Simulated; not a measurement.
## Charge state −1 of V_Se in ZnSe (F-43m)

How does the lattice of ZnSe (F-43m) respond to V_Se at charge −1, and which states lie at the filling edge? The model is a cell of 36 host atoms with 1 Se taken out.

Main program and level: unnamed code; plane-wave PAW DFT, r2SCAN; relaxation and single points of a defect supercell at fixed charge in a uniform background.

## 1. Set-up

The cell holds 35 atoms: 18 Zn and 17 Se. Cell: a = 8.011 Å, b = 12.017 Å, c = 12.017 Å, α = 60.0°, β = 60.0°, γ = 60.0°. It derives from ZnSe (space group F-43m). Nearest the centre at fractional (0.625, 0.417, 0.417): Zn28 at 2.45 Å, Zn32 at 2.45 Å, Zn9 at 2.45 Å, Zn27 at 2.45 Å, Se29 at 4.01 Å, Se33 at 4.01 Å, Se12 at 4.01 Å, Se31 at 4.01 Å. The cell carries charge −1.

Structure file:

```xyz
35
Lattice="0.0000 5.6649 5.6649 8.4973 0.0000 8.4973 8.4973 8.4973 0.0000" Properties=species:S:1:pos:R:3 pbc="T T T"
Zn    0.0000    0.0000    0.0000
Se    1.4162    1.4162    1.4162
Zn    2.8324    2.8324    0.0000
Se    4.2487    4.2487    1.4162
Zn    5.6649    5.6649    0.0000
Se    7.0811    7.0811    1.4162
Zn    2.8324    0.0000    2.8324
Se    4.2487    1.4162    4.2487
Zn    5.6649    2.8324    2.8324
Se    7.0811    4.2487    4.2487
Zn    8.4973    5.6649    2.8324
Se    9.9135    7.0811    4.2487
Zn    5.6649    0.0000    5.6649
Se    7.0811    1.4162    7.0811
Zn    8.4973    2.8324    5.6649
Se    9.9135    4.2487    7.0811
Zn   11.3298    5.6649    5.6649
Se   12.7460    7.0811    7.0811
Zn    0.0000    2.8324    2.8324
Se    1.4162    4.2487    4.2487
Zn    2.8324    5.6649    2.8324
Se    4.2487    7.0811    4.2487
Zn    5.6649    8.4973    2.8324
Se    7.0811    9.9135    4.2487
Zn    2.8324    2.8324    5.6649
Se    4.2487    4.2487    7.0811
Zn    5.6649    5.6649    5.6649
Zn    8.4973    8.4973    5.6649
Se    9.9135    9.9135    7.0811
Zn    5.6649    2.8324    8.4973
Se    7.0811    4.2487    9.9135
Zn    8.4973    5.6649    8.4973
Se    9.9135    7.0811    9.9135
Zn   11.3298    8.4973    8.4973
Se   12.7460    9.9135    9.9135
```

Known beforehand: the electronic dielectric constant, 7.48, and the static one, 10.54, computed on the host (DFPT, PBEsol, on the r2SCAN cell), and a cell off the functional's own equilibrium shifts the ionic part.

The cell's shortest repeat is 8.0 Å.

Spin is on, and the cell's moment is fixed at 1 μB.

## 2. Geometry, r2SCAN

Random displacements of about 0.05 Å break the site symmetry at the start, so that the relaxation can reach a distorted minimum if there is one. Forces are taken at one point at (¼, ¼, ¼). The cell holds 1 electron more than the neutral one, with a uniform background that keeps it neutral on the whole. The electron count is odd, so at least one spin is unpaired; this run locks the moment at 1 μB.

qm1_M1.relax/input.yaml

```yaml
crystal:
  lattice:
    - [0.0, 2.8324425, 2.8324425]
    - [2.8324425, 0.0, 2.8324425]
    - [2.8324425, 2.8324425, 0.0]
  atoms:
    - { symbol: Zn, position: [0.0, 0.0, 0.0] }
    - { symbol: Se, position: [0.25, 0.25, 0.25] }
  supercell: [2, 3, 3]
  defects: [{ vacancy: 27 }]
total_charge: -1
basis:
  ecutwfc: 500
  xc_grid: 2
hamiltonian:
  xc: r2scan
  pseudopotentials: { kind: paw, paw: { folder: soft_1 } }
kpoints:
  mp_grid: { grid: [1, 1, 1], shift: [0.25, 0.25, 0.25] }
magnetization:
  spin_polarized: true
  initial_magnetization: 1
  spin_locking: { lock_magnetization: hard }
scf:
  occupations: { method: fixed }
  max_iter: 60
output:
  forces: true
  charged_corrections: { epsilon: 7.48, static_epsilon: 10.54 }
relax:
  f_tol: 0.02
  max_steps: 80
  random_displacement: { amplitude: 0.05, seed: 7615 }
checkpoint:
  write: "../qm1_M1.relax.run"
  compress: false
  write_wavefunctions: true
  write_every: 100000
```

Started as:

```console
dft run input.yaml --threads 8 --pin off --max-ram 15073MiB --backend cpu --events-out ev --progress --plain --runs-dir out
```

Numbers of over 12 decimals in the logs are rounded to 6 here.

Output:

```text
[... repeated set-up lines and file paths are left out, and long positions are rounded to six places ...]
Warning: This run holds its total moment fixed (magnetization.spin_locking.lock_magnetization: hard) and mixes its density by anderson or broyden (scf.mixing.algorithm, typed or taken by auto). [...]
Engine: dft, aarch64-unknown-linux-gnu
Pseudopotentials: kind: paw
Pseudopotential: Zn, paw, valence charge 12, recommended cutoff 500 eV (meta_gga), soft_1/Zn.paw
Pseudopotential: Se, paw, valence charge 16, recommended cutoff 500 eV (meta_gga), soft_1/Se.paw
Functional definition: r2SCAN
  parameter k0 = 0.174
  parameter k1 = 0.065
  parameter a1 = 4.9479
  exchange = r2scan_x(k0 = k0, k1 = k1, a1 = a1)
  correlation = r2scan_c
Crystal: 35 atoms, lattice volume = 818.061 Å³
Basis set: ecut = 500 eV, 20687 PW (Γ), exchange–correlation on 120×180×180 points (8 copies of the dense FFT grid, shifted against one another)
Bands: 294, of which v1, the nominal top of the filled ones, is band 245 counted from 1 (244 counted from 0)
Symmetry: 1 space group operations
k-points: 1
Non-local potential: Zn, projectors of the file, l = 0: 2, l = 1: 2, l = 2: 3, l = 3: 1
Non-local potential: Se, projectors of the file, l = 0: 2, l = 1: 2, l = 2: 3, l = 3: 1
PAW form: soft (Blöchl's): semilocal exchange-correlation on the pseudo side does not see the compensation charge
PAW frozen core: Zn, regenerated for the run's functional (the file was generated under x = pbe(κ = 0.804, μ = 0.219515), c = pbe(β = 0.066725))
PAW frozen core: Se, regenerated for the run's functional (the file was generated under x = pbe(κ = 0.804, μ = 0.219515), c = pbe(β = 0.066725))
PAW one-centre angular grid: Zn, 590 points (default); XC on 160 Gauss nodes
PAW one-centre angular grid: Se, 590 points (default); XC on 160 Gauss nodes
Initial density: superposition of atomic densities (chi_scale 0.1, normalization cell, long waves kept (reshape's long-wave potential 0.21 eV rms))
Starting moments: Σ|m| = 1 μB on 35 of 35 sites
Initial wavefunctions: pseudopotential atomic-orbital guess
Functional: x = r2scan, c = r2scan; τ floored in thin density (d = 2e-4 eV/Å³)
SCF iter   1: F=—  HF=-153013.262645 eV  |F-HF|=—  |Δ(HF+E_count)|=         —  Δρ=3.38e-2 (↑3.24e-2 ↓3.38e-2)  dr2=2.47e1  dr2_τ=2.30e-2  dr2_m=6.52e-2  M=1.000 μB ∫|m|=1.011 μB  β_m=1.20  ethr=3.10e-3  ⟨swp⟩=5.0  Hψ=1976  notcnv=0  defer=90
preconditioner: auto → Resta (q_TF=auto, 2.504 Å⁻¹)  ε∞=4.5  [insulator: Δε(μ)=0.352 eV  Ē_g=12.375 eV  n_scr=214 (ndim 8)  ℏωp=23.2 eV  f_vac=0.072  ε∞_Penn≈4.5]
spin=Collinear: Resta preconditioning applied to the charge; magnetization (m = ρ↑ − ρ↓) channel mixes plain (no charge-response kernel on spin).
SCF iter   2: F=—  HF=-153009.173084 eV  |F-HF|=—  |Δ(HF+E_count)|=    4.09e0  Δρ=1.80e-2 (↑1.80e-2 ↓1.80e-2)  dr2=8.23e0  dr2_τ=8.82e-3  dr2_m=2.98e-3  M=1.000 μB ∫|m|=1.111 μB  β_m=1.20  ethr=3.10e-3  ⟨swp⟩=2.0  Hψ=947  notcnv=0  defer=92  κ⁻¹=1.0e0(r=1)
SCF iter   3: F=—  HF=-153007.599732 eV  |F-HF|=—  |Δ(HF+E_count)|=    1.57e0  Δρ=6.57e-3 (↑6.57e-3 ↓6.14e-3)  dr2=9.74e-1  dr2_τ=1.81e-3  dr2_m=4.47e-3  M=1.000 μB ∫|m|=1.158 μB  β_m=1.20  ethr=1.68e-3  ⟨swp⟩=2.5  Hψ=797  notcnv=0  defer=94  κ⁻¹=2.3e-2(r=2)
SCF iter   4: F=—  HF=-153007.472617 eV  |F-HF|=—  |Δ(HF+E_count)|=   1.27e-1  Δρ=2.82e-3 (↑2.62e-3 ↓2.82e-3)  dr2=2.35e-1  dr2_τ=3.20e-4  dr2_m=5.02e-3  M=1.000 μB ∫|m|=1.167 μB  β_m=1.20  ethr=1.99e-4  ⟨swp⟩=2.5  Hψ=951  notcnv=0  defer=95  κ⁻¹=8.0e-3(r=3)
SCF iter   5: F=—  HF=-153007.534204 eV  |F-HF|=—  |Δ(HF+E_count)|=   6.16e-2  Δρ=1.98e-3 (↑1.98e-3 ↓1.82e-3)  dr2=1.59e-1  dr2_τ=1.67e-4  dr2_m=7.27e-4  M=1.000 μB ∫|m|=1.146 μB  β_m=1.20  ethr=4.81e-5  ⟨swp⟩=3.0  Hψ=618  notcnv=0  defer=95  κ⁻¹=1.6e-3(r=4)
SCF iter   6: F=—  HF=-153007.559802 eV  |F-HF|=—  |Δ(HF+E_count)|=   2.56e-2  Δρ=1.07e-3 (↑9.25e-4 ↓1.07e-3)  dr2=3.20e-2  dr2_τ=1.15e-4  dr2_m=1.53e-3  M=1.000 μB ∫|m|=1.114 μB  β_m=1.20  ethr=3.25e-5  ⟨swp⟩=4.0  Hψ=833  notcnv=0  defer=95  κ⁻¹=6.1e-4(r=5)
SCF iter   7: F=—  HF=-153007.574688 eV  |F-HF|=—  |Δ(HF+E_count)|=   1.49e-2  Δρ=5.40e-4 (↑4.74e-4 ↓5.40e-4)  dr2=1.05e-2  dr2_τ=2.56e-5  dr2_m=1.84e-4  M=1.000 μB ∫|m|=1.109 μB  β_m=1.20  ethr=6.53e-6  ⟨swp⟩=3.0  Hψ=904  notcnv=0  defer=95  κ⁻¹=2.8e-4(r=6)
SCF iter   8: F=—  HF=-153007.576603 eV  |F-HF|=—  |Δ(HF+E_count)|=   1.92e-3  Δρ=3.94e-4 (↑3.94e-4 ↓3.89e-4)  dr2=5.17e-3  dr2_τ=7.06e-6  dr2_m=8.24e-6  M=1.000 μB ∫|m|=1.112 μB  β_m=1.20  ethr=2.14e-6  ⟨swp⟩=3.0  Hψ=741  notcnv=0  defer=95  κ⁻¹=5.5e-5(r=7)
SCF iter   9: F=—  HF=-153007.575131 eV  |F-HF|=—  |Δ(HF+E_count)|=   1.47e-3  Δρ=1.67e-4 (↑1.67e-4 ↓1.48e-4)  dr2=6.42e-4  dr2_τ=1.24e-6  dr2_m=1.35e-5  M=1.000 μB ∫|m|=1.115 μB  β_m=1.20  ethr=1.06e-6  ⟨swp⟩=2.0  Hψ=882  notcnv=0  defer=95  κ⁻¹=1.1e-5(r=8)
SCF iter  10: F=—  HF=-153007.575851 eV  |F-HF|=—  |Δ(HF+E_count)|=   7.21e-4  Δρ=1.35e-4 (↑1.31e-4 ↓1.35e-4)  dr2=4.98e-4  dr2_τ=7.50e-7  dr2_m=6.51e-6  M=1.000 μB ∫|m|=1.113 μB  β_m=1.20  ethr=1.31e-7  ⟨swp⟩=2.0  Hψ=864  notcnv=0  defer=95  κ⁻¹=1.5e-5(r=8)
SCF iter  11: F=—  HF=-153007.576081 eV  |F-HF|=—  |Δ(HF+E_count)|=   2.30e-4  Δρ=8.10e-5 (↑8.10e-5 ↓7.95e-5)  dr2=1.86e-4  dr2_τ=2.95e-7  dr2_m=1.80e-6  M=1.000 μB ∫|m|=1.111 μB  β_m=1.20  ethr=1.02e-7  ⟨swp⟩=3.0  Hψ=654  notcnv=0  defer=95  κ⁻¹=3.4e-5(r=8)
SCF iter  12: F=—  HF=-153007.575998 eV  |F-HF|=—  |Δ(HF+E_count)|=   8.33e-5  Δρ=3.08e-5 (↑3.02e-5 ↓3.08e-5)  dr2=2.90e-5  dr2_τ=5.22e-8  dr2_m=2.73e-7  M=1.000 μB ∫|m|=1.111 μB  β_m=1.20  ethr=3.80e-8  ⟨swp⟩=2.0  Hψ=625  notcnv=0  defer=95  κ⁻¹=3.8e-5(r=8)
SCF iter  13: F=—  HF=-153007.575982 eV  |F-HF|=—  |Δ(HF+E_count)|=   1.61e-5  Δρ=1.86e-5 (↑1.75e-5 ↓1.86e-5)  dr2=6.01e-6  dr2_τ=2.44e-8  dr2_m=2.77e-7  M=1.000 μB ∫|m|=1.111 μB  β_m=1.20  ethr=2.04e-9  ⟨swp⟩=4.5  Hψ=1840  notcnv=0  κ⁻¹=2.7e-5(r=8)
SCF iter  14: F=-153007.575990 eV  HF=-153007.575988 eV  |F-HF|=2.11e-6  |Δ(HF+E_count)|=   5.85e-6  Δρ=1.30e-5 (↑1.23e-5 ↓1.30e-5)  dr2=2.29e-6  dr2_τ=5.95e-9  dr2_m=4.81e-8  M=1.000 μB ∫|m|=1.111 μB  ethr=1.23e-9  ⟨swp⟩=4.0  Hψ=1688  notcnv=0
SCF 1 converged in 14 iterations: F = -153007.575990 eV  dr2 = 2.29e-6
  greatest PAW one-centre occupation: 1.000 electrons in one spin orbital (limit 2), on the Se atom at site 7 (counted from 0), in its partial waves of l = 2
relax step   1: F+E_penalty+E_count = -153007.57598971 eV  Δ(F+E_penalty+E_count) = +0.000e0 eV  max|allowed force component| = 6.352e-1 eV/Å  Δτ_max = 0.0000 Å  (14 SCF iters, dr2 threshold 1.00e-5 eV, accepted)
[...]
SCF iter   1: F=—  HF=-153009.118109 eV  |F-HF|=—  |Δ(HF+E_count)|=         —  Δρ=5.26e-7 (↑5.03e-7 ↓5.26e-7)  dr2=7.62e-9  dr2_τ=2.26e-11  dr2_m=9.70e-11  M=1.000 μB ∫|m|=1.129 μB  β_m=1.20  ethr=1.56e-12  ⟨swp⟩=2.0  Hψ=1949  notcnv=0
SCF iter   2: F=-153009.118109 eV  HF=-153009.118109 eV  |F-HF|=3.99e-9  |Δ(HF+E_count)|=   5.06e-9  Δρ=4.17e-7 (↑4.17e-7 ↓4.17e-7)  dr2=5.17e-9  dr2_τ=5.15e-12  dr2_m=1.01e-11  M=1.000 μB ∫|m|=1.129 μB  ethr=1.56e-12  ⟨swp⟩=2.5  Hψ=1086  notcnv=0
SCF 14 converged in 2 iterations: F = -153009.118109 eV  dr2 = 5.17e-9
NSCF: frozen V_eff on 1 k-points
the band table was solved once a step of the walk had ended and its energy, with any forces and stress, was formed, with the checks that follow a solve (1630 applications of the Hamiltonian). They found nothing against the state; [...]
SCF converged after 2 iterations
Stability not checked: this state was not tested for a lower state beside it, because the mixer in use, unlike msr1, does not test its closes by its own steps (another_mixer; see scf.mixing.algorithm and scf.lower_state_search)
Magnetization: 1.0000 μB (245.0000 up, 244.0000 down)
Absolute magnetization: 1.1475 μB (∫|ρ↑−ρ↓|, with the PAW one-centre terms)
Spin contamination: 0.0067 ħ² per cell (⟨S²⟩ above its minimum at these occupations)
Per-site moments (μB) at R_I (Å): [(0.000179094, 1.011184), (0.00045902, 1.011799), (0.00365341, 1.010933), [... 32 left out ...]
Free energy (F): -153009.118109 eV
Harris-Foulkes:  -153009.118109 eV  (|F-HF|=3.99e-9)
Internal energy: -153009.118109 eV  (E = F + TS)
E sigma→0 (E₀):  -153009.118109 eV
Fermi energy:    7.035938 (↑ 7.035938, ↓ 5.752919) eV
--- Per-component energies (eV) ---
  E_band       = -7041.813355
  E_kinetic    = 4509.430145
  E_local      = -85006.068811  (includes V_loc(G=0)·N_el)
  E_nonlocal   = 8864.473983
  E_hartree    = 39147.379872
  E_xc         = -2628.210627
  E_vxc        = -2570.011129  (∫ρ·V_xc dr)
  E_paw        = -70907.966220  (= ΣΔE_a)
  E_vpaw       = -11263.019324  (= ΣTr[D̂ρ^β])
  E_aug_tail   = 0.001197  (compensation charges beyond the density's cutoff)
  E_vtau       = 128.621337  (kinetic-family band-sum trace: ∫τ·v_τ [+ j·A + Jᵃ·Aᵃ] dr)
  E_ewald      = -46954.869625
  E_core_change = -33.288024  (= ΣΔE_core)
  E_smearing   = -0.000000  (= −TS)
  E_closure    = 0.000000  (closes the sum)
  E_deformation_potential = -11.860921  (in the stress; not in F)
  Σ components = -153009.118109   (vs F -153009.118109, Δ=0.00e0)
--- Forces (eV/Å), atoms counted from 1 ---
  atom   1  Zn    -0.00082770     0.00160379    -0.00241043
  atom   2  Se     0.00220313     0.00307180    -0.00389293
  atom   3  Zn    -0.00224944     0.00356662    -0.00316053
  atom   4  Se    -0.01093553    -0.00591444     0.00433204
  atom   5  Zn     0.00095216    -0.00152821    -0.00674828
  atom   6  Se    -0.00035090    -0.00162117     0.00335997
  atom   7  Zn    -0.00258471    -0.00532269     0.00600046
  atom   8  Se    -0.00996706    -0.00354996    -0.00575236
  atom   9  Zn     0.00990558    -0.00321247     0.00020813
  atom  10  Se    -0.00084300    -0.00186966     0.00296434
  atom  11  Zn     0.00581990    -0.00526833     0.00178674
  atom  12  Se     0.00535137     0.00981854     0.00555414
  atom  13  Zn    -0.00238125    -0.00180130     0.00123587
  atom  14  Se     0.00102548    -0.00072820    -0.00640838
  atom  15  Zn     0.00278844     0.00385264    -0.00327375
  atom  16  Se     0.00950422     0.00159812    -0.00079051
  atom  17  Zn    -0.00608229    -0.00407076     0.00055529
  atom  18  Se     0.00677180     0.00024771    -0.00085777
  atom  19  Zn    -0.00885526    -0.00080447    -0.00069492
  atom  20  Se     0.00014071     0.00051251     0.00237241
  atom  21  Zn     0.00210080     0.00321692    -0.00548332
  atom  22  Se    -0.00628001     0.00108391     0.00703085
  atom  23  Zn    -0.00562024     0.00043699    -0.00029685
  atom  24  Se     0.00035482     0.00850069     0.00118287
  atom  25  Zn     0.00382166    -0.00147884     0.00091743
  atom  26  Se    -0.00759353     0.00502960     0.00321116
  atom  27  Zn     0.01374776     0.00233386    -0.00370758
  atom  28  Zn    -0.00345344    -0.00195963     0.00295249
  atom  29  Se     0.00296795    -0.00023070     0.00283237
  atom  30  Zn    -0.00485636     0.00472715     0.00172457
  atom  31  Se     0.00159955    -0.00591185    -0.00107876
  atom  32  Zn    -0.00533463     0.00305442     0.00074867
  atom  33  Se     0.00872420    -0.01387719    -0.00298663
  atom  34  Zn    -0.00661602     0.00430578    -0.00133628
  atom  35  Se     0.00699890     0.00210089    -0.00003825
  max |Σ_I F_I| component: 8.79e-5 eV/Å
--- Charged-cell corrections in eV (Makov–Payne, q = -1.000 e, ε = 10.540) ---
  F (periodic)     = -153009.118109  (uncorrected; the corrections below are reported, never added to it)
  E_corr1          = +0.204824  (monopole, q²α_M/2εL)
  F Makov-Payne    = -153008.913285  (F + E_corr1; no measured alignment; for a localised charge, not one spread in a band: unchecked)
  no potential alignment in this run, which stands beside a crystal: run the host's input off dft write-host-input, and read the two finished runs by dft place-levels (neither reads a slab, a wire or a sheet, whose cell leaves a vacuum)
--- Band table (eV) ---
  k-point 0 ↑: bands = ["-41.7518", "-41.7498", "-41.7458", "-41.7441", [... 286 left out ...] "13.3937", "13.4425", "13.5472", "13.6351"]
  k-point 0 ↓: bands = ["-41.7440", "-41.7419", "-41.7386", "-41.7368", [... 286 left out ...] "13.4137", "13.4643", "13.5701", "13.6690"]
--- Relaxed structure (13 steps of the walk, 13 accepted, 0 SCFs on fresh bases) ---
  F+E_penalty+E_count = -153009.11810902 eV   max|allowed force component| = 1.388e-2 eV/Å
  atoms:
    - { symbol: Zn, position: [0.003613, -0.000181, -0.000762] }
    - { symbol: Se, position: [0.126348, 0.085533, 0.083100] }
    - { symbol: Zn, position: [-0.002414, 0.001202, 0.336244] }
    - { symbol: Se, position: [0.121097, 0.084979, 0.421199] }
    - { symbol: Zn, position: [0.004906, -0.007330, 0.670609] }
    - { symbol: Se, position: [0.129541, 0.083421, 0.749404] }
    - { symbol: Zn, position: [0.015291, 0.338701, -0.008239] }
    - { symbol: Se, position: [0.104596, 0.412003, 0.107416] }
    - { symbol: Zn, position: [-0.082965, 0.337980, 0.387186] }
    - { symbol: Se, position: [0.121109, 0.418359, 0.420278] }
    - { symbol: Zn, position: [0.004441, 0.338414, 0.670515] }
    - { symbol: Se, position: [0.166475, 0.411756, 0.737891] }
    - { symbol: Zn, position: [-0.000253, 0.660527, 0.004279] }
    - { symbol: Se, position: [0.123805, 0.749296, 0.084516] }
    - { symbol: Zn, position: [-0.022493, 0.667522, 0.339594] }
    - { symbol: Se, position: [0.121641, 0.748750, 0.413523] }
    - { symbol: Zn, position: [0.007361, 0.660522, 0.663911] }
    - { symbol: Se, position: [0.128429, 0.743324, 0.753216] }
    - { symbol: Zn, position: [0.501315, 0.000226, 0.001197] }
    - { symbol: Se, position: [0.625578, 0.083616, 0.086351] }
    - { symbol: Zn, position: [0.499039, 0.000219, 0.338814] }
    - { symbol: Se, position: [0.623990, 0.101957, 0.410125] }
    - { symbol: Zn, position: [0.507991, 0.002957, 0.658579] }
    - { symbol: Se, position: [0.629576, 0.084258, 0.747624] }
    - { symbol: Zn, position: [0.482903, 0.336091, 0.012120] }
    - { symbol: Se, position: [0.635035, 0.419844, 0.079021] }
    - { symbol: Zn, position: [0.496690, 0.385647, 0.333083] }
    - { symbol: Zn, position: [0.580014, 0.336405, 0.613464] }
    - { symbol: Se, position: [0.626292, 0.412076, 0.754315] }
    - { symbol: Zn, position: [0.502413, 0.669451, -0.008989] }
    - { symbol: Se, position: [0.623223, 0.747333, 0.083630] }
    - { symbol: Zn, position: [0.496888, 0.612824, 0.335418] }
    - { symbol: Se, position: [0.604756, 0.741783, 0.410551] }
    - { symbol: Zn, position: [0.506291, 0.662228, 0.658906] }
    - { symbol: Se, position: [0.629183, 0.750839, 0.740720] }
```

Elapsed: 4.6 min, on 8 threads of Arm Neoverse V2, shared host; peak memory 3.9 GiB; 36 min of CPU time.

Step by step:

```tsv
step	energy less that of the first step (eV)	largest force component (eV/Å)
1	0.0000	0.6352
2	-0.7275	0.6151
3	-1.1743	0.4004
4	-1.3671	0.1148
5	-1.3922	0.0852
6	-1.4071	0.1003
7	-1.4545	0.1751
8	-1.4778	0.2133
9	-1.5261	0.1209
10	-1.5380	0.0861
11	-1.5396	0.0710
12	-1.5421	0.0141
13	-1.5421	0.0139
```

The atoms that moved most (Å, from the sites as typed, ahead of the random displacement, the mean shift of all atoms taken out):

```tsv
atom	dx	dy	dz	length
Zn9	0.496	-0.016	-0.433	0.659
Zn32	-0.441	-0.004	-0.478	0.650
Zn28	-0.427	-0.003	0.477	0.640
Zn27	0.441	-0.025	0.423	0.612
Se33	-0.123	-0.171	-0.187	0.281
Se12	-0.146	0.128	0.191	0.272
Se8	0.164	0.085	-0.158	0.243
Se22	0.102	-0.065	0.150	0.193
```

Final coordinates:

```xyz
35
Lattice="0.0000 5.6649 5.6649 8.4973 0.0000 8.4973 8.4973 8.4973 0.0000" Properties=species:S:1:pos:R:3 pbc="T T T"
Zn   -0.0080    0.0140    0.0189
Se    1.4329    1.4219    1.4426
Zn    2.8674    2.8435   -0.0035
Se    4.3012    4.2651    1.4081
Zn    5.6361    5.7262   -0.0345
Se    7.0768    7.1018    1.4427
Zn    2.8080    0.0166    2.9647
Se    4.4137    1.5053    4.0934
Zn    6.1620    2.8201    2.4019
Se    7.1262    4.2573    4.2410
Zn    8.5732    5.7227    2.9008
Se    9.7689    7.2132    4.4419
Zn    5.6491    0.0349    5.6113
Se    7.0852    1.4195    7.0684
Zn    8.5578    2.7582    5.5447
Se    9.8762    4.2029    7.0515
Zn   11.2541    5.6832    5.6544
Se   12.7166    7.1279    7.0438
Zn    0.0121    2.8501    2.8418
Se    1.4443    4.2776    4.2543
Zn    2.8809    5.7060    2.8289
Se    4.3513    7.0198    4.4012
Zn    5.6213    8.4739    2.9028
Se    7.0688    9.9193    4.2824
Zn    2.9589    2.8386    5.5915
Se    4.2390    4.2689    7.1650
Zn    6.1073    5.6440    6.0907
Zn    8.0713    8.4985    6.1443
Se    9.9112    9.9575    7.0494
Zn    5.6122    2.7697    8.5347
Se    7.0610    4.2411    9.8808
Zn    8.0575    5.6650    8.0222
Se    9.7918    6.9145    9.7290
Zn   11.2261    8.4670    8.4952
Se   12.6743    9.8584    9.9444
```

The largest force component ends at 0.0139 eV/Å, within the tolerance of 0.02 eV/Å. The energy fell by 1.54 eV, counted from the randomly displaced start.

The atoms nearest to the centre after the run:

```tsv
atom	distance (Å)
Zn9	1.946
Zn32	1.961
Zn28	1.967
Zn27	1.999
Se12	3.769
Se8	3.780
Se33	3.793
Se22	3.826
```

[end of part 1 of 2]

[Logs are printed without paths, hosts, clocks, repeated set-up lines and the standing remarks that a program may print on its own settings, such as how far it seeks lower states.]

[Hosts, paths, dates, database ids (printed as entryN), source tags and the programs' standing remarks are cut or masked in the printed files.]

[A defect's name tells the site on which it was built; relaxed atoms can leave that site.]

[For some hosts the program warned that the k-mesh of the response run may be too coarse for force constants and the static dielectric constant; such warnings are not shown here.]
